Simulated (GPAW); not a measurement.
Planning a run of GPAW 26.7.0 on GaAs (P6_3mc). The input:

```python
import json
import numpy as np
from gpaw.mpi import world
from gpaw import GPAW

calc = GPAW('gs.gpw').fixed_density(kpts={'size': (6, 6, 4), 'gamma': True},
    nbands=116,
    convergence={'bands': 100},
    txt='nscf.txt')
calc.write('full.gpw', mode='all')
res = {}
kpts = calc.get_ibz_k_points()
res['kpts'] = kpts
res['eigenvalues'] = [calc.get_eigenvalues(kpt=k) for k in range(len(kpts))]
res['n_electrons'] = calc.get_number_of_electrons()

if world.rank == 0:
    with open('result.json', 'w') as f:
        json.dump(res, f, default=lambda x: x.tolist())
```

```sh
mpirun -n 4 gpaw python run.py
```

The stored states that it reads are on a 6×6×4 mesh. The structure is hexagonal, space group P6_3mc (No. 186). The conventional cell has a = 3.994 Å, b = 3.994 Å, c = 6.586 Å, α = 90.00°, β = 90.00°, γ = 120.00°. Ga has 4 As at 2.45 to 2.46 Å nearest. As has 4 Ga at 2.45 to 2.46 Å nearest. Farther neighbours are not listed.

Q: How long will it take on 4 MPI ranks of Arm Neoverse V2, shared host, and how much memory?

It took 30 s; on shared hardware allow 15 s to 60 s. Peak host memory was 0.79 GiB.

[Paths, hosts, dates, memory and timing lines, banners, echoed tables and standing remarks are left out of the program output.]

[Logs are printed without paths, hosts, clocks, repeated set-up lines and the standing remarks that a program may print on its own settings, such as how far it seeks lower states.]

[Runs of the session that timed out or met a known fault of the program may be left out.]

[Hosts, paths, dates, database ids (printed as entryN), source tags and the programs' standing remarks are cut or masked in the printed files.]
